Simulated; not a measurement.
## The substitutional impurity B_N in Si3N4 (P6_3/m) at charge −1

How does the lattice of Si3N4 (P6_3/m) respond to B_N at charge −1, and which states lie at the filling edge? The model is a cell of 126 host atoms with 1 N taken out and 1 B put in.

Main program and level: unnamed code; plane-wave PAW DFT, PBEsol; relaxation and single points of a defect supercell at fixed charge in a uniform background.

**1. The starting structure**

The cell holds 126 atoms: 54 Si, 71 N and 1 B. Its edges and angles: a = 13.206 Å, b = 13.206 Å, c = 8.731 Å, α = 90.0°, β = 90.0°, γ = 120.0°. It derives from Si3N4 (space group P6_3/m). Nearest the centre at fractional (0.576, 0.453, 0.583): B83 at 0.00 Å, Si101 at 1.74 Å, Si59 at 1.74 Å, Si56 at 1.74 Å, N62 at 2.78 Å, N123 at 2.82 Å, N81 at 2.82 Å, N116 at 2.82 Å. The cell carries charge −1.

Screening for the image-charge correction: ε∞ = (4.29, 4.29, 4.37), ε0 = (8.29, 8.29, 8.25), from a response run on this crystal (DFPT, PBEsol) at that run's own cell.

The cell's shortest repeat is 8.7 Å.

Spin is on, and the cell's moment is fixed at 1 μB.

**2. Geometry, PBEsol**

Random displacements of about 0.05 Å break the site symmetry at the start, so that the relaxation can reach a distorted minimum if there is one. Forces are taken at one point at (¼, ¼, ¼). The cell holds 1 electron more than the neutral one, with a uniform background that keeps it neutral on the whole. The electron count is odd, so at least one spin is unpaired; this run locks the moment at 1 μB.

qm1_M1.relax/input.yaml reads:

```yaml
crystal:
  lattice:
    - [11.43668588, 6.60297367, 0.0]
    - [-11.43668588, 6.60297367, 0.0]
    - [0.0, 0.0, 8.73076733]
  atoms:
    - { symbol: Si, position: [0.01950046, 0.80655545, 0.25] }
    - { symbol: Si, position: [0.3528338, 0.47322211, 0.25] }
    - { symbol: Si, position: [0.68616713, 0.13988878, 0.25] }
    - { symbol: Si, position: [0.21294502, 0.01950046, 0.08333333] }
    - { symbol: Si, position: [0.54627835, 0.68616713, 0.08333333] }
    - { symbol: Si, position: [0.87961168, 0.3528338, 0.08333333] }
    - { symbol: Si, position: [0.13988878, 0.45372165, 0.08333333] }
    - { symbol: Si, position: [0.47322211, 0.12038832, 0.08333333] }
    - { symbol: Si, position: [0.80655545, 0.78705498, 0.08333333] }
    - { symbol: Si, position: [0.19344455, 0.21294502, 0.25] }
    - { symbol: Si, position: [0.52677789, 0.87961168, 0.25] }
    - { symbol: Si, position: [0.86011122, 0.54627835, 0.25] }
    - { symbol: Si, position: [0.12038832, 0.6471662, 0.25] }
    - { symbol: Si, position: [0.45372165, 0.31383287, 0.25] }
    - { symbol: Si, position: [0.78705498, 0.98049954, 0.25] }
    - { symbol: Si, position: [0.31383287, 0.86011122, 0.08333333] }
    - { symbol: Si, position: [0.6471662, 0.52677789, 0.08333333] }
    - { symbol: Si, position: [0.98049954, 0.19344455, 0.08333333] }
    - { symbol: "N", position: [0.0, 0.66666667, 0.25] }
    - { symbol: "N", position: [0.33333333, 0.33333333, 0.25] }
    - { symbol: "N", position: [0.66666667, 0.0, 0.25] }
    - { symbol: "N", position: [0.0, 0.33333333, 0.08333333] }
    - { symbol: "N", position: [0.33333333, 0.0, 0.08333333] }
    - { symbol: "N", position: [0.66666667, 0.66666667, 0.08333333] }
    - { symbol: "N", position: [0.21345843, 0.45653274, 0.25] }
    - { symbol: "N", position: [0.54679176, 0.12319941, 0.25] }
    - { symbol: "N", position: [0.8801251, 0.78986608, 0.25] }
    - { symbol: "N", position: [0.09025902, 0.8801251, 0.08333333] }
    - { symbol: "N", position: [0.42359235, 0.54679176, 0.08333333] }
    - { symbol: "N", position: [0.75692569, 0.21345843, 0.08333333] }
    - { symbol: "N", position: [0.12319941, 0.57640765, 0.08333333] }
    - { symbol: "N", position: [0.45653274, 0.24307431, 0.08333333] }
    - { symbol: "N", position: [0.78986608, 0.90974098, 0.08333333] }
    - { symbol: "N", position: [0.21013392, 0.09025902, 0.25] }
    - { symbol: "N", position: [0.54346726, 0.75692569, 0.25] }
    - { symbol: "N", position: [0.87680059, 0.42359235, 0.25] }
    - { symbol: "N", position: [0.1198749, 0.21013392, 0.08333333] }
    - { symbol: "N", position: [0.45320824, 0.87680059, 0.08333333] }
    - { symbol: "N", position: [0.78654157, 0.54346726, 0.08333333] }
    - { symbol: "N", position: [0.24307431, 0.78654157, 0.25] }
    - { symbol: "N", position: [0.57640765, 0.45320824, 0.25] }
    - { symbol: "N", position: [0.90974098, 0.1198749, 0.25] }
    - { symbol: Si, position: [0.01950046, 0.80655545, 0.58333333] }
    - { symbol: Si, position: [0.3528338, 0.47322211, 0.58333333] }
    - { symbol: Si, position: [0.68616713, 0.13988878, 0.58333333] }
    - { symbol: Si, position: [0.21294502, 0.01950046, 0.41666667] }
    - { symbol: Si, position: [0.54627835, 0.68616713, 0.41666667] }
    - { symbol: Si, position: [0.87961168, 0.3528338, 0.41666667] }
    - { symbol: Si, position: [0.13988878, 0.45372165, 0.41666667] }
    - { symbol: Si, position: [0.47322211, 0.12038832, 0.41666667] }
    - { symbol: Si, position: [0.80655545, 0.78705498, 0.41666667] }
    - { symbol: Si, position: [0.19344455, 0.21294502, 0.58333333] }
    - { symbol: Si, position: [0.52677789, 0.87961168, 0.58333333] }
    - { symbol: Si, position: [0.86011122, 0.54627835, 0.58333333] }
    - { symbol: Si, position: [0.12038832, 0.6471662, 0.58333333] }
    - { symbol: Si, position: [0.45372165, 0.31383287, 0.58333333] }
    - { symbol: Si, position: [0.78705498, 0.98049954, 0.58333333] }
    - { symbol: Si, position: [0.31383287, 0.86011122, 0.41666667] }
    - { symbol: Si, position: [0.6471662, 0.52677789, 0.41666667] }
    - { symbol: Si, position: [0.98049954, 0.19344455, 0.41666667] }
    - { symbol: "N", position: [0.0, 0.66666667, 0.58333333] }
    - { symbol: "N", position: [0.33333333, 0.33333333, 0.58333333] }
    - { symbol: "N", position: [0.66666667, 0.0, 0.58333333] }
    - { symbol: "N", position: [0.0, 0.33333333, 0.41666667] }
    - { symbol: "N", position: [0.33333333, 0.0, 0.41666667] }
    - { symbol: "N", position: [0.66666667, 0.66666667, 0.41666667] }
    - { symbol: "N", position: [0.21345843, 0.45653274, 0.58333333] }
    - { symbol: "N", position: [0.54679176, 0.12319941, 0.58333333] }
    - { symbol: "N", position: [0.8801251, 0.78986608, 0.58333333] }
    - { symbol: "N", position: [0.09025902, 0.8801251, 0.41666667] }
    - { symbol: "N", position: [0.42359235, 0.54679176, 0.41666667] }
    - { symbol: "N", position: [0.75692569, 0.21345843, 0.41666667] }
    - { symbol: "N", position: [0.12319941, 0.57640765, 0.41666667] }
    - { symbol: "N", position: [0.45653274, 0.24307431, 0.41666667] }
    - { symbol: "N", position: [0.78986608, 0.90974098, 0.41666667] }
    - { symbol: "N", position: [0.21013392, 0.09025902, 0.58333333] }
    - { symbol: "N", position: [0.54346726, 0.75692569, 0.58333333] }
    - { symbol: "N", position: [0.87680059, 0.42359235, 0.58333333] }
    - { symbol: "N", position: [0.1198749, 0.21013392, 0.41666667] }
    - { symbol: "N", position: [0.45320824, 0.87680059, 0.41666667] }
    - { symbol: "N", position: [0.78654157, 0.54346726, 0.41666667] }
    - { symbol: "N", position: [0.24307431, 0.78654157, 0.58333333] }
    - { symbol: B, position: [0.57640765, 0.45320824, 0.58333333] }
    - { symbol: "N", position: [0.90974098, 0.1198749, 0.58333333] }
    - { symbol: Si, position: [0.01950046, 0.80655545, 0.91666667] }
    - { symbol: Si, position: [0.3528338, 0.47322211, 0.91666667] }
    - { symbol: Si, position: [0.68616713, 0.13988878, 0.91666667] }
    - { symbol: Si, position: [0.21294502, 0.01950046, 0.75] }
    - { symbol: Si, position: [0.54627835, 0.68616713, 0.75] }
    - { symbol: Si, position: [0.87961168, 0.3528338, 0.75] }
    - { symbol: Si, position: [0.13988878, 0.45372165, 0.75] }
    - { symbol: Si, position: [0.47322211, 0.12038832, 0.75] }
    - { symbol: Si, position: [0.80655545, 0.78705498, 0.75] }
    - { symbol: Si, position: [0.19344455, 0.21294502, 0.91666667] }
    - { symbol: Si, position: [0.52677789, 0.87961168, 0.91666667] }
    - { symbol: Si, position: [0.86011122, 0.54627835, 0.91666667] }
    - { symbol: Si, position: [0.12038832, 0.6471662, 0.91666667] }
    - { symbol: Si, position: [0.45372165, 0.31383287, 0.91666667] }
    - { symbol: Si, position: [0.78705498, 0.98049954, 0.91666667] }
    - { symbol: Si, position: [0.31383287, 0.86011122, 0.75] }
    - { symbol: Si, position: [0.6471662, 0.52677789, 0.75] }
    - { symbol: Si, position: [0.98049954, 0.19344455, 0.75] }
    - { symbol: "N", position: [0.0, 0.66666667, 0.91666667] }
    - { symbol: "N", position: [0.33333333, 0.33333333, 0.91666667] }
    - { symbol: "N", position: [0.66666667, 0.0, 0.91666667] }
    - { symbol: "N", position: [0.0, 0.33333333, 0.75] }
    - { symbol: "N", position: [0.33333333, 0.0, 0.75] }
    - { symbol: "N", position: [0.66666667, 0.66666667, 0.75] }
    - { symbol: "N", position: [0.21345843, 0.45653274, 0.91666667] }
    - { symbol: "N", position: [0.54679176, 0.12319941, 0.91666667] }
    - { symbol: "N", position: [0.8801251, 0.78986608, 0.91666667] }
    - { symbol: "N", position: [0.09025902, 0.8801251, 0.75] }
    - { symbol: "N", position: [0.42359235, 0.54679176, 0.75] }
    - { symbol: "N", position: [0.75692569, 0.21345843, 0.75] }
    - { symbol: "N", position: [0.12319941, 0.57640765, 0.75] }
    - { symbol: "N", position: [0.45653274, 0.24307431, 0.75] }
    - { symbol: "N", position: [0.78986608, 0.90974098, 0.75] }
    - { symbol: "N", position: [0.21013392, 0.09025902, 0.91666667] }
    - { symbol: "N", position: [0.54346726, 0.75692569, 0.91666667] }
    - { symbol: "N", position: [0.87680059, 0.42359235, 0.91666667] }
    - { symbol: "N", position: [0.1198749, 0.21013392, 0.75] }
    - { symbol: "N", position: [0.45320824, 0.87680059, 0.75] }
    - { symbol: "N", position: [0.78654157, 0.54346726, 0.75] }
    - { symbol: "N", position: [0.24307431, 0.78654157, 0.91666667] }
    - { symbol: "N", position: [0.57640765, 0.45320824, 0.91666667] }
    - { symbol: "N", position: [0.90974098, 0.1198749, 0.91666667] }
  host:
    repeats: [1, 1, 3]
    atoms:
      - { symbol: Si, position: [0.01950046, 0.80655545, 0.75] }
      - { symbol: Si, position: [0.3528338, 0.47322211, 0.75] }
      # ... 40 more atoms of the perfect host
total_charge: -1
basis:
  ecutwfc: 420
  xc_grid: 2
hamiltonian:
  xc: pbesol
  pseudopotentials: { kind: paw, paw: { folder: soft_1 }, xc_functional: pbe }
kpoints:
  mp_grid: { grid: [1, 1, 1], shift: [0.25, 0.25, 0.25] }
magnetization:
  spin_polarized: true
  initial_magnetization: 1
  spin_locking: { lock_magnetization: hard }
scf:
  occupations: { method: fixed }
  max_iter: 80
output:
  forces: true
  charged_corrections:
    epsilon: [4.29, 4.29, 4.37]
    static_epsilon: [8.29, 8.29, 8.25]
    defect_position: [0.576408, 0.453208, 0.583333]
relax:
  f_tol: 0.02
  max_steps: 80
  random_displacement: { amplitude: 0.05, seed: 8597 }
checkpoint:
  write: "../qm1_M1.relax.run"
  compress: false
  write_wavefunctions: true
  write_every: 100000
```

The run is started by

```
> dft run input.yaml --threads 4 --pin off --max-ram 15073MiB --backend cpu --events-out ev --progress --plain --runs-dir out
```

Numbers of over 12 decimals in the logs are rounded to 6 here.

The program printed:

```text
[... repeated set-up lines and file paths are left out, and long positions are rounded to six places ...]
Engine: dft, aarch64-unknown-linux-gnu
Pseudopotentials: kind: paw
Pseudopotential: Si, paw, valence charge 4, recommended cutoff 420 eV (normal), soft_1/Si.paw
Pseudopotential: N, paw, valence charge 5, recommended cutoff 420 eV (normal), soft_1/N.paw
Pseudopotential: B, paw, valence charge 3, recommended cutoff 420 eV (normal), soft_1/B.paw
Functional definition: PBEsol
  exchange = pbesol_x
  correlation = pbesol_c
Crystal: 126 atoms, lattice volume = 1318.628 Å³
Basis set: ecut = 420 eV, 25805 PW (Γ), exchange–correlation on 180×180×120 points (8 copies of the dense FFT grid, shifted against one another)
Bands: 414, of which v1, the nominal top of the filled ones, is band 288 counted from 1 (287 counted from 0)
Symmetry: 1 space group operations
k-points: 1
Non-local potential: Si, projectors of the file, l = 0: 2, l = 1: 2, l = 2: 1
Non-local potential: N, projectors of the file, l = 0: 2, l = 1: 2, l = 2: 1
Non-local potential: B, projectors of the file, l = 0: 2, l = 1: 2, l = 2: 1
PAW form: soft (Blöchl's): semilocal exchange-correlation on the pseudo side does not see the compensation charge
PAW frozen core: Si, regenerated for the run's functional, and the local potential with it (the file was generated under x = pbe(κ = 0.804, μ = 0.219515), c = pbe(β = 0.066725))
PAW frozen core: N, regenerated for the run's functional, and the local potential with it (the file was generated under x = pbe(κ = 0.804, μ = 0.219515), c = pbe(β = 0.066725))
PAW frozen core: B, regenerated for the run's functional, and the local potential with it (the file was generated under x = pbe(κ = 0.804, μ = 0.219515), c = pbe(β = 0.066725))
PAW one-centre angular grid: Si, 110 points (default); XC on 64 Gauss nodes
PAW one-centre angular grid: N, 110 points (default); XC on 64 Gauss nodes
PAW one-centre angular grid: B, 110 points (default); XC on 64 Gauss nodes
Initial density: superposition of atomic densities (chi_scale 0.1, normalization cell, long waves kept (reshape's long-wave potential 0.30 eV rms))
Starting moments: Σ|m| = 1 μB on 126 of 126 sites
Initial wavefunctions: pseudopotential atomic-orbital guess
Functional: x = pbesol(κ = 0.804, μ = 0.123457), c = pbesol(β = 0.046)
SCF iter   1: F=—  HF=-60816.335356 eV  |F-HF|=—  |Δ(HF+E_count)|=         —  Δρ=7.32e-2 (↑7.32e-2 ↓7.26e-2)  dr2=3.20e2  dr2_m=5.45e-2  M=1.000 μB ∫|m|=1.010 μB  β_m=0.30  ethr=3.10e-3  ⟨swp⟩=7.0  Hψ=3289  notcnv=0  defer=248
preconditioner: auto → Resta (q_TF=auto, 2.376 Å⁻¹)  ε∞=3.6  [insulator: Δε(μ)=0.038 eV  Ē_g=15.265 eV  n_scr=282 (ndim 8)  ℏωp=24.5 eV  f_vac=0.009  ε∞_Penn≈3.6]
spin=Collinear: Resta preconditioning applied to the charge; magnetization (m = ρ↑ − ρ↓) channel mixes plain (no charge-response kernel on spin).
SCF iter   2: F=—  HF=-60741.861767 eV  |F-HF|=—  |Δ(HF+E_count)|=    7.45e1  Δρ=3.85e-2 (↑3.85e-2 ↓3.80e-2)  dr2=8.26e1  dr2_m=1.31e-1  M=1.000 μB ∫|m|=1.338 μB  β_m=0.44  ethr=3.10e-3  ⟨swp⟩=4.0  Hψ=1449  notcnv=0  defer=243
SCF iter   3: F=—  HF=-60718.904616 eV  |F-HF|=—  |Δ(HF+E_count)|=    2.30e1  Δρ=1.42e-2 (↑1.42e-2 ↓1.39e-2)  dr2=5.85e0  dr2_m=1.44e-2  M=1.000 μB ∫|m|=1.344 μB  β_m=0.64  ethr=3.10e-3  ⟨swp⟩=3.5  Hψ=1298  notcnv=0  defer=246
SCF iter   4: F=—  HF=-60718.045383 eV  |F-HF|=—  |Δ(HF+E_count)|=   8.59e-1  Δρ=4.30e-3 (↑4.11e-3 ↓4.30e-3)  dr2=1.04e0  dr2_m=2.75e-3  M=1.000 μB ∫|m|=1.123 μB  β_m=0.60  ethr=1.02e-3  ⟨swp⟩=3.5  Hψ=1366  notcnv=0  defer=249
SCF iter   5: F=—  HF=-60717.901797 eV  |F-HF|=—  |Δ(HF+E_count)|=   1.44e-1  Δρ=1.33e-3 (↑1.02e-3 ↓1.33e-3)  dr2=1.23e-1  dr2_m=1.58e-3  M=1.000 μB ∫|m|=1.126 μB  β_m=0.73  ethr=1.80e-4  ⟨swp⟩=2.0  Hψ=1060  notcnv=0  defer=249
[...]
Magnetization: 1.0000 μB (288.0000 up, 287.0000 down)
Absolute magnetization: 1.0680 μB (∫|ρ↑−ρ↓|, with the PAW one-centre terms)
Spin contamination: 0.0025 ħ² per cell (⟨S²⟩ above its minimum at these occupations)
Per-site moments (μB) at R_I (Å): [(9.034963103667033e-5, 0.713787), (0.000565275, 0.713764), (3.014811254925076e-6, 0.715126), [... 123 left out ...]
Free energy (F): -60723.611538 eV
Harris-Foulkes:  -60723.611538 eV  (|F-HF|=3.81e-9)
Internal energy: -60723.611538 eV  (E = F + TS)
E sigma→0 (E₀):  -60723.611538 eV
Fermi energy:    9.755633 (↑ 9.755633, ↓ 8.376860) eV
--- Per-component energies (eV) ---
  E_band       = 498.471386
  E_kinetic    = 11897.834376
  E_local      = -18200.555020  (includes V_loc(G=0)·N_el)
  E_nonlocal   = 3653.763324
  E_hartree    = 6421.597468
  E_xc         = -7362.004414
  E_vxc        = -8113.459316  (∫ρ·V_xc dr)
  E_paw        = -35748.876469  (= ΣΔE_a)
  E_vpaw       = -1582.367316  (= ΣTr[D̂ρ^β])
  E_aug_tail   = 0.063734  (compensation charges beyond the density's cutoff)
  E_ewald      = -21389.148542
  E_core_change = 3.714005  (= ΣΔE_core)
  E_smearing   = -0.000000  (= −TS)
  E_closure    = -0.000000  (closes the sum)
  E_deformation_potential = -16.297979  (in the stress; not in F)
  Σ components = -60723.611538   (vs F -60723.611538, Δ=0.00e0)
--- Forces (eV/Å), atoms counted from 1 ---
  atom   1  Si    -0.00097990     0.00071984     0.00144495
  atom   2  Si     0.00140832    -0.00308451    -0.00246632
  [... 53 atoms left out ...]
  atom  56  Si     0.00600698    -0.01516102     0.00014556
  [... 2 atoms left out ...]
  atom  59  Si     0.00175257     0.00359900     0.00337950
  [... 2 atoms left out ...]
  atom  62  N      0.00456067     0.00751273    -0.00011657
  [... 11 atoms left out ...]
  atom  74  N      0.00225649    -0.00170081    -0.00136229
  [... 6 atoms left out ...]
  atom  81  N      0.00031632    -0.00214654    -0.00276064
  [... 1 atom left out ...]
  atom  83  B     -0.01043654     0.00819479    -0.00292563
  [... 17 atoms left out ...]
  atom 101  Si     0.00235970     0.00296402    -0.00236158
  [... 6 atoms left out ...]
  atom 108  N     -0.00398287    -0.00612314     0.00125276
  [... 7 atoms left out ...]
  atom 116  N      0.00276351    -0.00127223     0.00004917
  [... 6 atoms left out ...]
  atom 123  N     -0.00012601    -0.00194632     0.00154839
  [... 3 atoms left out ...]
  max |Σ_I F_I| component: 1.73e-5 eV/Å
--- Charged-cell corrections in eV (Makov–Payne, q = -1.000 e, ε = [8.290, 8.290, 8.250]) ---
  F (periodic)     = -60723.611538  (uncorrected; the corrections below are reported, never added to it)
  E_corr1          = +0.218289  (monopole, q²α_M/2ε̄L, of the cell on which ε is isotropic)
  F Makov-Payne    = -60723.393249  (F + E_corr1; no measured alignment; for a localised charge, not one spread in a band: unchecked)
  no potential alignment in this run, which stands beside a crystal: run the host's input off dft write-host-input, and read the two finished runs by dft place-levels (neither reads a slab, a wire or a sheet, whose cell leaves a vacuum)
--- Band table (eV) ---
  k-point 0 ↑: bands = ["-9.8872", "-9.7575", "-9.6105", "-9.2499", [... 406 left out ...] "17.1408", "17.1663", "17.1738", "17.1989"]
  k-point 0 ↓: bands = ["-9.8857", "-9.7566", "-9.6059", "-9.2484", [... 406 left out ...] "17.1457", "17.1761", "17.1861", "17.2085"]
--- Relaxed structure (6 steps of the walk, 6 accepted, 0 SCFs on fresh bases) ---
  F+E_penalty+E_count = -60723.61153808 eV   max|allowed force component| = 1.516e-2 eV/Å
  atoms:
    - { symbol: Si, position: [0.021372, 0.807014, 0.249724] }
    - { symbol: Si, position: [0.353652, 0.473170, 0.250131] }
    [... 53 atoms left out ...]
    - { symbol: Si, position: [0.442558, 0.304457, 0.583434] }
    [... 2 atoms left out ...]
    - { symbol: Si, position: [0.650094, 0.529848, 0.410894] }
    [... 2 atoms left out ...]
    - { symbol: N, position: [0.323109, 0.326672, 0.583434] }
    [... 11 atoms left out ...]
    - { symbol: N, position: [0.445625, 0.233382, 0.413057] }
    [... 6 atoms left out ...]
    - { symbol: N, position: [0.792387, 0.549513, 0.413412] }
    [... 1 atom left out ...]
    - { symbol: B, position: [0.569557, 0.452678, 0.583431] }
    [... 17 atoms left out ...]
    - { symbol: Si, position: [0.650104, 0.529839, 0.755944] }
    [... 6 atoms left out ...]
    - { symbol: N, position: [0.670014, 0.671833, 0.758431] }
    [... 7 atoms left out ...]
    - { symbol: N, position: [0.445593, 0.233362, 0.753803] }
    [... 6 atoms left out ...]
    - { symbol: N, position: [0.792393, 0.549506, 0.753441] }
    [... 3 atoms left out ...]
[key lines of the parts left out:]
SCF converged after 6 iterations
```

Elapsed: 7 min, on 4 threads of Arm Neoverse V1, shared host; peak memory 5.5 GiB.

Step by step:

```tsv
step	energy less that of the first step (eV)	largest force component (eV/Å)
1	0.0000	3.9620
2	-3.8510	2.0221
3	-5.6659	0.2033
4	-5.6895	0.0571
5	-5.6932	0.0348
6	-5.6936	0.0152
```

The atoms that moved most (Å, from the sites as typed, ahead of the random displacement, the mean shift of all atoms taken out):

```tsv
atom	dx	dy	dz	length
N116	-0.018	-0.138	0.033	0.143
N74	-0.018	-0.138	-0.032	0.143
Si56	-0.024	-0.137	0.000	0.140
N62	-0.045	-0.113	0.000	0.122
N66	-0.025	0.055	-0.074	0.095
N108	-0.025	0.054	0.073	0.094
B83	-0.076	-0.050	0.000	0.091
Si52	-0.023	-0.083	0.000	0.086
```

The largest force component ends at 0.0152 eV/Å, within the tolerance of 0.02 eV/Å. The energy fell by 5.69 eV, counted from the randomly displaced start.

Neighbours of B83 at the end:

```tsv
atom	distance (Å)
Si101	1.832
Si59	1.832
Si56	1.833
N62	2.819
N74	2.922
N116	2.922
N108	2.938
N66	2.939
N81	2.956
N123	2.956
N125	2.959
N41	2.959
Si44	2.962
```

[end of part 1 of 2]

[Logs are printed without paths, hosts, clocks, repeated set-up lines and the standing remarks that a program may print on its own settings, such as how far it seeks lower states.]

[Hosts, paths, dates, database ids (printed as entryN), source tags and the programs' standing remarks are cut or masked in the printed files.]

[A defect's name tells the site on which it was built; relaxed atoms can leave that site.]

[For some hosts the program warned that the k-mesh of the response run may be too coarse for force constants and the static dielectric constant; such warnings are not shown here.]
